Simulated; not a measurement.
**SrAl2S4 (Cccm): V_Sr, q = +1**

One charge state (+1) of a vacancy in SrAl2S4 (Cccm), run in a cell of 56 host atoms with 1 Sr taken out.

Main program and level: unnamed code; plane-wave PAW DFT, PBEsol; relaxation and single points of a defect supercell at fixed charge in a uniform background.

## (1) Starting point

The cell holds 55 atoms: 7 Sr, 16 Al and 32 S. Its edges and angles: a = 14.695 Å, b = 11.978 Å, c = 11.937 Å, α = 75.8°, β = 52.2°, γ = 52.0°. It derives from SrAl2S4 (space group Cccm). Nearest the centre at fractional (0.875, 0.375, 0.125): S30 at 3.07 Å, S26 at 3.07 Å, S34 at 3.07 Å, S37 at 3.07 Å, S46 at 3.11 Å, S42 at 3.11 Å, S43 at 3.11 Å, S44 at 3.11 Å. The cell carries charge +1.

Known beforehand: the electronic dielectric constant, (5.15, 4.65, 4.64), and the static one, (9.32, 8.46, 7.92), from a response run on this crystal (DFPT, PBEsol) at that run's own cell.

The cell's shortest repeat is 11.8 Å.

Spin is on, and the cell's moment is fixed at 1 μB.

## (2) Relaxing the atoms, PBEsol

Each atom starts 0.05 Å or so off its site in a random direction: a symmetric start keeps its symmetry, and would miss off-centre moves and Jahn–Teller distortions. Forces are taken at one point at (¼, ¼, ¼). The cell holds 1 electron fewer than the neutral one, with a uniform background that keeps it neutral on the whole. The electron count is odd, so at least one spin is unpaired; this run locks the moment at 1 μB.

File qp1_M1.relax/input.yaml:

```yaml
crystal:
  lattice:
    - [0.0, 10.36681709, 10.41477452]
    - [5.91708563, 0.0, 10.41477452]
    - [5.91708563, 10.36681709, 0.0]
  atoms:
    - { symbol: Sr, position: [0.375, 0.875, 0.125] }
    - { symbol: Sr, position: [0.375, 0.875, 0.625] }
    - { symbol: Sr, position: [0.875, 0.375, 0.125] }
    - { symbol: Sr, position: [0.875, 0.375, 0.625] }
    - { symbol: Sr, position: [0.125, 0.625, 0.375] }
    - { symbol: Sr, position: [0.125, 0.625, 0.875] }
    - { symbol: Sr, position: [0.625, 0.125, 0.375] }
    - { symbol: Sr, position: [0.625, 0.125, 0.875] }
    - { symbol: Al, position: [0.11860939, 0.88139061, 0.11981368] }
    - { symbol: Al, position: [0.11860939, 0.88139061, 0.61981368] }
    - { symbol: Al, position: [0.61860939, 0.38139061, 0.11981368] }
    - { symbol: Al, position: [0.61860939, 0.38139061, 0.61981368] }
    - { symbol: Al, position: [0.38139061, 0.61860939, 0.38018632] }
    - { symbol: Al, position: [0.38139061, 0.61860939, 0.88018632] }
    - { symbol: Al, position: [0.88139061, 0.11860939, 0.38018632] }
    - { symbol: Al, position: [0.88139061, 0.11860939, 0.88018632] }
    - { symbol: Al, position: [0.36981368, 0.13018632, 0.36860939] }
    - { symbol: Al, position: [0.36981368, 0.13018632, 0.86860939] }
    - { symbol: Al, position: [0.86981368, 0.63018632, 0.36860939] }
    - { symbol: Al, position: [0.86981368, 0.63018632, 0.86860939] }
    - { symbol: Al, position: [0.13018632, 0.36981368, 0.13139061] }
    - { symbol: Al, position: [0.13018632, 0.36981368, 0.63139061] }
    - { symbol: Al, position: [0.63018632, 0.86981368, 0.13139061] }
    - { symbol: Al, position: [0.63018632, 0.86981368, 0.63139061] }
    - { symbol: S, position: [0.32363615, 0.67636385, 0.09106717] }
    - { symbol: S, position: [0.32363615, 0.67636385, 0.59106717] }
    - { symbol: S, position: [0.82363615, 0.17636385, 0.09106717] }
    - { symbol: S, position: [0.82363615, 0.17636385, 0.59106717] }
    - { symbol: S, position: [0.17636385, 0.82363615, 0.40893283] }
    - { symbol: S, position: [0.17636385, 0.82363615, 0.90893283] }
    - { symbol: S, position: [0.67636385, 0.32363615, 0.40893283] }
    - { symbol: S, position: [0.67636385, 0.32363615, 0.90893283] }
    - { symbol: S, position: [0.34106717, 0.15893283, 0.07363615] }
    - { symbol: S, position: [0.34106717, 0.15893283, 0.57363615] }
    - { symbol: S, position: [0.84106717, 0.65893283, 0.07363615] }
    - { symbol: S, position: [0.84106717, 0.65893283, 0.57363615] }
    - { symbol: S, position: [0.15893283, 0.34106717, 0.42636385] }
    - { symbol: S, position: [0.15893283, 0.34106717, 0.92636385] }
    - { symbol: S, position: [0.65893283, 0.84106717, 0.42636385] }
    - { symbol: S, position: [0.65893283, 0.84106717, 0.92636385] }
    - { symbol: S, position: [0.41743096, 0.91743096, 0.33256904] }
    - { symbol: S, position: [0.41743096, 0.91743096, 0.83256904] }
    - { symbol: S, position: [0.91743096, 0.41743096, 0.33256904] }
    - { symbol: S, position: [0.91743096, 0.41743096, 0.83256904] }
    - { symbol: S, position: [0.08256904, 0.08256904, 0.16743096] }
    - { symbol: S, position: [0.08256904, 0.08256904, 0.66743096] }
    - { symbol: S, position: [0.58256904, 0.58256904, 0.16743096] }
    - { symbol: S, position: [0.58256904, 0.58256904, 0.66743096] }
    - { symbol: S, position: [0.08256904, 0.58256904, 0.16743096] }
    - { symbol: S, position: [0.08256904, 0.58256904, 0.66743096] }
    - { symbol: S, position: [0.58256904, 0.08256904, 0.16743096] }
    - { symbol: S, position: [0.58256904, 0.08256904, 0.66743096] }
    - { symbol: S, position: [0.41743096, 0.41743096, 0.33256904] }
    - { symbol: S, position: [0.41743096, 0.41743096, 0.83256904] }
    - { symbol: S, position: [0.91743096, 0.91743096, 0.33256904] }
    - { symbol: S, position: [0.91743096, 0.91743096, 0.83256904] }
  supercell: [1, 1, 1]
  defects: [{ vacancy: 2 }]
total_charge: 1
basis:
  ecutwfc: 420
  xc_grid: 2
hamiltonian:
  xc: pbesol
kpoints:
  mp_grid: { grid: [1, 1, 1], shift: [0.25, 0.25, 0.25] }
magnetization:
  spin_polarized: true
  initial_magnetization: 1
  spin_locking: { lock_magnetization: hard }
scf:
  occupations: { method: fixed }
  max_iter: 100
output:
  forces: true
  charged_corrections: { epsilon: [5.15, 4.65, 4.64], static_epsilon: [9.32, 8.46, 7.92] }
relax:
  f_tol: 0.02
  max_steps: 80
  random_displacement: { amplitude: 0.05, seed: 7225 }
checkpoint:
  write: "../qp1_M1.relax.run"
  compress: false
  write_wavefunctions: true
  write_every: 100000
```

The run is started by

```bash
$ dft run input.yaml --threads 4 --pin off --max-ram 7536MiB --backend cpu --events-out ev --progress --plain --runs-dir out
```

Numbers of over 12 decimals in the logs are rounded to 6 here.

The program printed:

```text
[... repeated set-up lines and file paths are left out, and long positions are rounded to six places ...]
Engine: dft, aarch64-unknown-linux-gnu
Pseudopotentials: kind: paw
Pseudopotential: Sr, paw, valence charge 10, recommended cutoff 420 eV (normal), Sr.paw
Pseudopotential: Al, paw, valence charge 3, recommended cutoff 420 eV (normal), Al.paw
Pseudopotential: S, paw, valence charge 6, recommended cutoff 420 eV (normal), S.paw
Functional definition: PBEsol
  exchange = pbesol_x
  correlation = pbesol_c
Crystal: 55 atoms, lattice volume = 1277.713 Å³
Basis set: ecut = 420 eV, 24919 PW (Γ), exchange–correlation on 200×162×160 points (8 copies of the dense FFT grid, shifted against one another)
Bands: 210, of which v1, the nominal top of the filled ones, is band 155 counted from 1 (154 counted from 0)
Symmetry: 1 space group operations
k-points: 1
Non-local potential: Sr, projectors of the file, l = 0: 3, l = 1: 2, l = 2: 2
Non-local potential: Al, projectors of the file, l = 0: 2, l = 1: 2, l = 2: 1
Non-local potential: S, projectors of the file, l = 0: 2, l = 1: 2, l = 2: 2
PAW form: soft (Blöchl's): semilocal exchange-correlation on the pseudo side does not see the compensation charge
PAW frozen core: Sr, regenerated for the run's functional, and the local potential with it (the file was generated under x = pbe(κ = 0.804, μ = 0.219515), c = pbe(β = 0.066725))
PAW frozen core: Al, regenerated for the run's functional, and the local potential with it (the file was generated under x = pbe(κ = 0.804, μ = 0.219515), c = pbe(β = 0.066725))
PAW frozen core: S, regenerated for the run's functional, and the local potential with it (the file was generated under x = pbe(κ = 0.804, μ = 0.219515), c = pbe(β = 0.066725))
PAW one-centre angular grid: Sr, 110 points (default); XC on 64 Gauss nodes
PAW one-centre angular grid: Al, 110 points (default); XC on 64 Gauss nodes
PAW one-centre angular grid: S, 110 points (default); XC on 64 Gauss nodes
Initial density: superposition of atomic densities (chi_scale 0.1, normalization cell, long waves kept (reshape's long-wave potential 0.25 eV rms))
Starting moments: Σ|m| = 1 μB on 55 of 55 sites
Initial wavefunctions: pseudopotential atomic-orbital guess
Functional: x = pbesol(κ = 0.804, μ = 0.123457), c = pbesol(β = 0.046)
SCF iter   1: F=—  HF=-61247.006821 eV  |F-HF|=—  |Δ(HF+E_count)|=         —  Δρ=2.02e-2 (↑1.94e-2 ↓2.02e-2)  dr2=4.47e1  dr2_m=4.36e-2  M=1.000 μB ∫|m|=1.010 μB  β_m=0.30  ethr=3.10e-3  ⟨swp⟩=8.0  Hψ=1560  notcnv=0  defer=104
preconditioner: auto → Resta (q_TF=auto, 2.154 Å⁻¹)  ε∞=4.0  [insulator: Δε(μ)=0.083 eV  Ē_g=9.532 eV  n_scr=192 (ndim 8)  ℏωp=16.5 eV  f_vac=0.010  ε∞_Penn≈4.0]
spin=Collinear: Resta preconditioning applied to the charge; magnetization (m = ρ↑ − ρ↓) channel mixes plain (no charge-response kernel on spin).
SCF iter   2: F=—  HF=-61239.286929 eV  |F-HF|=—  |Δ(HF+E_count)|=    7.72e0  Δρ=1.42e-2 (↑1.36e-2 ↓1.42e-2)  dr2=2.09e1  dr2_m=2.22e-2  M=1.000 μB ∫|m|=1.020 μB  β_m=0.54  ethr=3.10e-3  ⟨swp⟩=3.0  Hψ=599  notcnv=0  defer=107
SCF iter   3: F=—  HF=-61235.626880 eV  |F-HF|=—  |Δ(HF+E_count)|=    3.66e0  Δρ=1.21e-2 (↑8.53e-3 ↓1.21e-2)  dr2=1.68e1  dr2_m=1.17e-1  M=1.000 μB ∫|m|=1.160 μB  β_m=0.47  ethr=3.10e-3  ⟨swp⟩=3.5  Hψ=871  notcnv=0  defer=107
SCF iter   4: F=—  HF=-61233.302327 eV  |F-HF|=—  |Δ(HF+E_count)|=    2.32e0  Δρ=5.81e-3 (↑4.27e-3 ↓5.81e-3)  dr2=4.17e0  dr2_m=1.69e-2  M=1.000 μB ∫|m|=1.106 μB  β_m=0.74  ethr=3.10e-3  ⟨swp⟩=3.0  Hψ=518  notcnv=0  defer=106
SCF iter   5: F=—  HF=-61233.052434 eV  |F-HF|=—  |Δ(HF+E_count)|=   2.50e-1  Δρ=5.85e-3 (↑5.67e-3 ↓5.85e-3)  dr2=4.99e0  dr2_m=2.21e-2  M=1.000 μB ∫|m|=1.154 μB  β_m=0.61  ethr=1.35e-3  ⟨swp⟩=3.0  Hψ=472  notcnv=0  defer=107
SCF iter   6: F=—  HF=-61232.824326 eV  |F-HF|=—  |Δ(HF+E_count)|=   2.28e-1  Δρ=2.97e-3 (↑2.86e-3 ↓2.97e-3)  dr2=1.19e0  dr2_m=8.17e-3  M=1.000 μB ∫|m|=1.181 μB  β_m=0.51  ethr=1.35e-3  ⟨swp⟩=2.0  Hψ=331  notcnv=0  defer=106
SCF iter   7: F=—  HF=-61232.699989 eV  |F-HF|=—  |Δ(HF+E_count)|=   1.24e-1  Δρ=1.40e-3 (↑1.40e-3 ↓1.34e-3)  dr2=1.91e-1  dr2_m=4.15e-3  M=1.000 μB ∫|m|=1.307 μB  β_m=0.59  ethr=3.86e-4  ⟨swp⟩=2.5  Hψ=391  notcnv=0  defer=107
SCF iter   8: F=—  HF=-61232.708851 eV  |F-HF|=—  |Δ(HF+E_count)|=   8.86e-3  Δρ=1.83e-3 (↑1.83e-3 ↓1.06e-3)  dr2=2.67e-1  dr2_m=3.95e-3  M=1.000 μB ∫|m|=1.254 μB  β_m=0.49  ethr=6.19e-5  ⟨swp⟩=3.0  Hψ=455  notcnv=0  defer=107
SCF iter   9: F=—  HF=-61232.704116 eV  |F-HF|=—  |Δ(HF+E_count)|=   4.73e-3  Δρ=1.07e-3 (↑1.07e-3 ↓8.53e-4)  dr2=9.33e-2  dr2_m=4.26e-3  M=1.000 μB ∫|m|=1.505 μB  β_m=0.42  ethr=6.19e-5  ⟨swp⟩=2.0  Hψ=385  notcnv=0  defer=107
SCF iter  10: F=—  HF=-61232.706479 eV  |F-HF|=—  |Δ(HF+E_count)|=   2.36e-3  Δρ=1.12e-3 (↑1.12e-3 ↓6.26e-4)  dr2=9.29e-2  dr2_m=4.16e-3  M=1.000 μB ∫|m|=1.622 μB  β_m=0.59  ethr=3.02e-5  ⟨swp⟩=2.0  Hψ=321  notcnv=0  defer=107
SCF iter  11: F=—  HF=-61232.716539 eV  |F-HF|=—  |Δ(HF+E_count)|=   1.01e-2  Δρ=1.24e-3 (↑5.14e-4 ↓1.24e-3)  dr2=1.31e-1  dr2_m=3.34e-3  M=1.000 μB ∫|m|=1.691 μB  β_m=0.47  ethr=3.01e-5  ⟨swp⟩=2.5  Hψ=328  notcnv=0  defer=107
SCF iter  12: F=—  HF=-61232.716354 eV  |F-HF|=—  |Δ(HF+E_count)|=   1.84e-4  Δρ=7.38e-4 (↑4.26e-4 ↓7.38e-4)  dr2=3.35e-2  dr2_m=2.40e-3  M=1.000 μB ∫|m|=1.876 μB  β_m=0.51  ethr=3.01e-5  ⟨swp⟩=1.5  Hψ=320  notcnv=0  defer=107
SCF iter  13: F=—  HF=-61232.720645 eV  |F-HF|=—  |Δ(HF+E_count)|=   4.29e-3  Δρ=5.58e-4 (↑5.46e-4 ↓5.58e-4)  dr2=2.15e-2  dr2_m=2.11e-3  M=1.000 μB ∫|m|=2.111 μB  β_m=0.50  ethr=1.08e-5  ⟨swp⟩=2.5  Hψ=337  notcnv=0  defer=107
SCF iter  14: F=—  HF=-61232.723276 eV  |F-HF|=—  |Δ(HF+E_count)|=   2.63e-3  Δρ=4.70e-4 (↑3.34e-4 ↓4.70e-4)  dr2=1.71e-2  dr2_m=9.67e-4  M=1.000 μB ∫|m|=2.236 μB  β_m=0.43  ethr=6.96e-6  ⟨swp⟩=2.5  Hψ=536  notcnv=0  defer=107
SCF iter  15: F=—  HF=-61232.722989 eV  |F-HF|=—  |Δ(HF+E_count)|=   2.88e-4  Δρ=2.26e-4 (↑2.26e-4 ↓2.04e-4)  dr2=1.21e-3  dr2_m=4.25e-4  M=1.000 μB ∫|m|=2.317 μB  β_m=0.55  ethr=5.55e-6  ⟨swp⟩=1.5  Hψ=321  notcnv=0  defer=107
SCF iter  16: F=—  HF=-61232.724335 eV  |F-HF|=—  |Δ(HF+E_count)|=   1.35e-3  Δρ=1.89e-4 (↑1.89e-4 ↓1.37e-4)  dr2=3.27e-4  dr2_m=2.88e-4  M=1.000 μB ∫|m|=2.291 μB  β_m=0.68  ethr=3.91e-7  ⟨swp⟩=2.0  Hψ=640  notcnv=0  defer=107
SCF iter  17: F=—  HF=-61232.724967 eV  |F-HF|=—  |Δ(HF+E_count)|=   6.32e-4  Δρ=1.23e-4 (↑1.23e-4 ↓1.22e-4)  dr2=7.84e-4  dr2_m=1.18e-4  M=1.000 μB ∫|m|=2.339 μB  β_m=0.65  ethr=1.06e-7  ⟨swp⟩=2.5  Hψ=573  notcnv=0  defer=107
[...]
SCF iter   5: F=—  HF=-61233.497315 eV  |F-HF|=—  |Δ(HF+E_count)|=   2.23e-5  Δρ=1.29e-5 (↑1.14e-5 ↓1.29e-5)  dr2=8.33e-6  dr2_m=3.15e-7  M=1.000 μB ∫|m|=2.257 μB  β_m=0.47  ethr=3.24e-8  ⟨swp⟩=1.5  Hψ=325  notcnv=0  defer=96
SCF iter   6: F=—  HF=-61233.498297 eV  |F-HF|=—  |Δ(HF+E_count)|=   9.81e-4  Δρ=6.81e-6 (↑5.98e-6 ↓6.81e-6)  dr2=2.12e-6  dr2_m=1.41e-7  M=1.000 μB ∫|m|=2.257 μB  β_m=0.52  ethr=2.70e-9  ⟨swp⟩=2.0  Hψ=463  notcnv=0  defer=96
SCF iter   7: F=—  HF=-61233.498297 eV  |F-HF|=—  |Δ(HF+E_count)|=   3.04e-7  Δρ=3.91e-6 (↑2.99e-6 ↓3.91e-6)  dr2=6.74e-7  dr2_m=7.28e-8  M=1.000 μB ∫|m|=2.257 μB  β_m=0.51  ethr=6.87e-10  ⟨swp⟩=2.0  Hψ=613  notcnv=0  defer=96
SCF iter   8: F=—  HF=-61233.498297 eV  |F-HF|=—  |Δ(HF+E_count)|=   1.00e-7  Δρ=2.23e-6 (↑2.22e-6 ↓2.23e-6)  dr2=1.91e-7  dr2_m=4.06e-8  M=1.000 μB ∫|m|=2.257 μB  β_m=0.56  ethr=2.18e-10  ⟨swp⟩=3.0  Hψ=619  notcnv=0  defer=96
iter 9 did not close the SCF: its close was put off for a magnetic moment that had not settled (scf_convergence_deferred on its scf_iter line)
SCF iter   9: F=-61233.498297 eV  HF=-61233.498297 eV  |F-HF|=7.89e-9  |Δ(HF+E_count)|=   6.03e-8  Δρ=1.62e-6 (↑1.62e-6 ↓1.16e-6)  dr2=5.37e-8  dr2_m=1.79e-8  M=1.000 μB ∫|m|=2.257 μB  β_m=0.65  ethr=3.24e-11  ⟨swp⟩=3.5  Hψ=1033  notcnv=0
iter 10 did not close the SCF: its close was put off for a magnetic moment that had not settled (scf_convergence_deferred on its scf_iter line)
SCF iter  10: F=-61233.498297 eV  HF=-61233.498297 eV  |F-HF|=5.19e-8  |Δ(HF+E_count)|=   4.02e-8  Δρ=1.25e-6 (↑7.50e-7 ↓1.25e-6)  dr2=7.03e-8  dr2_m=7.26e-9  M=1.000 μB ∫|m|=2.257 μB  β_m=0.56  ethr=1.74e-11  ⟨swp⟩=2.0  Hψ=1169  notcnv=0
iter 11 did not close the SCF: its close was put off for a magnetic moment that had not settled (scf_convergence_deferred on its scf_iter line)
SCF iter  11: F=-61233.498297 eV  HF=-61233.498297 eV  |F-HF|=1.51e-9  |Δ(HF+E_count)|=   6.87e-9  Δρ=5.15e-7 (↑4.37e-7 ↓5.15e-7)  dr2=5.59e-9  dr2_m=2.11e-9  M=1.000 μB ∫|m|=2.257 μB  β_m=0.66  ethr=1.74e-11  ⟨swp⟩=2.0  Hψ=1006  notcnv=0
iter 12 did not close the SCF: its close was put off for a magnetic moment that had not settled (scf_convergence_deferred on its scf_iter line)
SCF iter  12: F=-61233.498297 eV  HF=-61233.498297 eV  |F-HF|=2.90e-9  |Δ(HF+E_count)|=   3.59e-9  Δρ=3.07e-7 (↑3.01e-7 ↓3.07e-7)  dr2=4.70e-9  dr2_m=6.81e-10  M=1.000 μB ∫|m|=2.257 μB  β_m=0.67  ethr=1.81e-12  ⟨swp⟩=1.0  Hψ=1002  notcnv=0
SCF iter  13: F=-61233.498297 eV  HF=-61233.498297 eV  |F-HF|=1.40e-9  |Δ(HF+E_count)|=   1.11e-9  Δρ=1.64e-7 (↑1.64e-7 ↓1.23e-7)  dr2=1.89e-9  dr2_m=1.11e-10  M=1.000 μB ∫|m|=2.257 μB  ethr=1.52e-12  ⟨swp⟩=1.0  Hψ=988  notcnv=0
SCF 5 converged in 13 iterations: F = -61233.498297 eV  dr2 = 1.89e-9
relax step   5: F+E_penalty+E_count = -61233.49829726 eV  Δ(F+E_penalty+E_count) = -5.266e-4 eV  max|allowed force component| = 1.099e-2 eV/Å  Δτ_max = 0.0102 Å  (13 SCF iters, accepted)
NSCF: frozen V_eff on 1 k-points
the band table was solved once a step of the walk had ended and its energy, with any forces and stress, was formed, with the checks that follow a solve (2383 applications of the Hamiltonian). They found nothing against the state; [...]
SCF converged after 13 iterations
Stability checked in part: among states of this total moment the steps that led to this state did not find it unstable. No probe was made; neither looks for a lower state of another moment (fixed_total_moment; see scf.lower_state_search)
Magnetization: 1.0000 μB (155.0000 up, 154.0000 down)
Absolute magnetization: 2.2550 μB (∫|ρ↑−ρ↓|, with the PAW one-centre terms)
Spin contamination: 0.6034 ħ² per cell (⟨S²⟩ above its minimum at these occupations)
Per-site moments (μB) at R_I (Å): [(0.00260699, 1.256352), (0.000757062, 1.269256), (0.00132168, 1.265338), [... 52 left out ...]
Free energy (F): -61233.498297 eV
Harris-Foulkes:  -61233.498297 eV  (|F-HF|=1.40e-9)
Internal energy: -61233.498297 eV  (E = F + TS)
E sigma→0 (E₀):  -61233.498297 eV
Fermi energy:    3.949111 (↑ 3.943635, ↓ 3.949111) eV
--- Per-component energies (eV) ---
  E_band       = -985.511936
  E_kinetic    = 5515.285897
  E_local      = -10092.947140  (includes V_loc(G=0)·N_el)
  E_nonlocal   = 2499.313412
  E_hartree    = 3000.738967
  E_xc         = -4912.374544
  E_vxc        = -4398.543549  (∫ρ·V_xc dr)
  E_paw        = -44482.216976  (= ΣΔE_a)
  E_vpaw       = -510.098552  (= ΣTr[D̂ρ^β])
  E_aug_tail   = 0.000001  (compensation charges beyond the density's cutoff)
  E_ewald      = -12764.526949
  E_core_change = 3.229034  (= ΣΔE_core)
  E_smearing   = -0.000000  (= −TS)
  E_closure    = 0.000000  (closes the sum)
  E_deformation_potential = 11.866847  (in the stress; not in F)
  Σ components = -61233.498297   (vs F -61233.498297, Δ=0.00e0)
--- Forces (eV/Å), atoms counted from 1 ---
  atom   1  Sr    -0.00217309     0.00508230     0.00504122
  atom   2  Sr    -0.00210171    -0.00210334    -0.00173029
  [... 7 atoms left out ...]
  atom  10  Al     0.00205507     0.00430081     0.00200064
  [... 9 atoms left out ...]
  atom  20  Al    -0.00485893    -0.00327552    -0.00288242
  [... 5 atoms left out ...]
  atom  26  S     -0.00243027    -0.00085657    -0.00107261
  [... 3 atoms left out ...]
  atom  30  S     -0.00354742     0.00397032    -0.00114719
  [... 3 atoms left out ...]
  atom  34  S      0.00876979    -0.00491963    -0.00240517
  [... 2 atoms left out ...]
  atom  37  S     -0.00544509     0.00589675    -0.00030288
  [... 4 atoms left out ...]
  atom  42  S     -0.00906761     0.00371136    -0.00098401
  atom  43  S      0.00182653    -0.00216984     0.00091838
  atom  44  S      0.00753324    -0.00445750    -0.00216469
  [... 1 atom left out ...]
  atom  46  S     -0.00765790    -0.00377545     0.00648887
  [... 9 atoms left out ...]
  max |Σ_I F_I| component: 9.42e-6 eV/Å
--- Charged-cell corrections in eV (Makov–Payne, q = +1.000 e, ε = [9.320, 8.460, 7.920]) ---
  F (periodic)     = -61233.498297  (uncorrected; the corrections below are reported, never added to it)
  E_corr1          = +0.223219  (monopole, q²α_M/2ε̄L, of the cell on which ε is isotropic)
  F Makov-Payne    = -61233.275078  (F + E_corr1; no measured alignment; for a localised charge, not one spread in a band: unchecked)
  no potential alignment in this run, which stands beside a crystal: run the host's input off dft write-host-input, and read the two finished runs by dft place-levels (neither reads a slab, a wire or a sheet, whose cell leaves a vacuum)
--- Band table (eV) ---
  k-point 0 ↑: bands = ["-29.5188", "-29.5076", "-29.4519", "-29.4002", [... 202 left out ...] "10.3230", "10.3911", "10.4387", "10.4731"]
  k-point 0 ↓: bands = ["-29.5183", "-29.5072", "-29.4515", "-29.3992", [... 202 left out ...] "10.3299", "10.4004", "10.4481", "10.4823"]
--- Relaxed structure (5 steps of the walk, 5 accepted, 0 SCFs on fresh bases) ---
  F+E_penalty+E_count = -61233.49829726 eV   max|allowed force component| = 1.099e-2 eV/Å
  atoms:
    - { symbol: Sr, position: [0.373003, 0.878929, 0.125714] }
    - { symbol: Sr, position: [0.376010, 0.874135, 0.622808] }
    [... 7 atoms left out ...]
    - { symbol: Al, position: [0.623742, 0.381059, 0.119918] }
    [... 9 atoms left out ...]
    - { symbol: Al, position: [0.125940, 0.371155, 0.128091] }
    [... 5 atoms left out ...]
    - { symbol: S, position: [0.824789, 0.171700, 0.091325] }
    [... 3 atoms left out ...]
    - { symbol: S, position: [0.671424, 0.328102, 0.409309] }
    [... 3 atoms left out ...]
    - { symbol: S, position: [0.840602, 0.659144, 0.076963] }
    [... 2 atoms left out ...]
    - { symbol: S, position: [0.161799, 0.341486, 0.920136] }
    [... 4 atoms left out ...]
    - { symbol: S, position: [0.916932, 0.418272, 0.334959] }
    - { symbol: S, position: [0.917001, 0.412654, 0.831750] }
    - { symbol: S, position: [0.089892, 0.081944, 0.161228] }
    [... 1 atom left out ...]
    - { symbol: S, position: [0.578203, 0.587409, 0.168015] }
    [... 9 atoms left out ...]
```

Run time: 3.7 min. Hardware: 4 threads of Arm Neoverse V1, shared host; peak memory 3 GiB.

Step by step:

| step | energy less that of the first step (eV) | largest force component (eV/Å) |
| --- | --- | --- |
| 1 | 0.0000 | 1.3024 |
| 2 | -0.6191 | 0.5843 |
| 3 | -0.7674 | 0.0602 |
| 4 | -0.7725 | 0.0203 |
| 5 | -0.7730 | 0.0110 |

The atoms that moved most (Å, from the sites as typed, ahead of the random displacement, the mean shift of all atoms taken out):

| atom | dx | dy | dz | length |
| --- | --- | --- | --- | --- |
| Al14 | -0.002 | -0.090 | 0.119 | 0.150 |
| Al19 | -0.002 | 0.084 | -0.103 | 0.133 |
| S44 | -0.037 | 0.018 | 0.068 | 0.079 |
| S54 | 0.023 | -0.008 | 0.075 | 0.079 |
| Al20 | -0.009 | -0.071 | -0.032 | 0.079 |
| Al10 | 0.002 | 0.061 | 0.048 | 0.078 |
| S43 | -0.030 | -0.006 | -0.056 | 0.064 |
| S49 | 0.009 | 0.016 | -0.061 | 0.064 |

The largest force component ends at 0.0110 eV/Å, within the tolerance of 0.02 eV/Å. The energy fell by 0.77 eV, counted from the randomly displaced start.

The atoms nearest to the centre after the run:

| atom | distance (Å) |
| --- | --- |
| S34 | 3.074 |
| S30 | 3.079 |
| S37 | 3.110 |
| S26 | 3.113 |
| S44 | 3.122 |
| S43 | 3.124 |
| S42 | 3.139 |
| S46 | 3.159 |

(Continued in part 2 of 2.)

[Logs are printed without paths, hosts, clocks, repeated set-up lines and the standing remarks that a program may print on its own settings, such as how far it seeks lower states.]

[Hosts, paths, dates, database ids (printed as entryN), source tags and the programs' standing remarks are cut or masked in the printed files.]

[A defect's name tells the site on which it was built; relaxed atoms can leave that site.]

[For some hosts the program warned that the k-mesh of the response run may be too coarse for force constants and the static dielectric constant; such warnings are not shown here.]
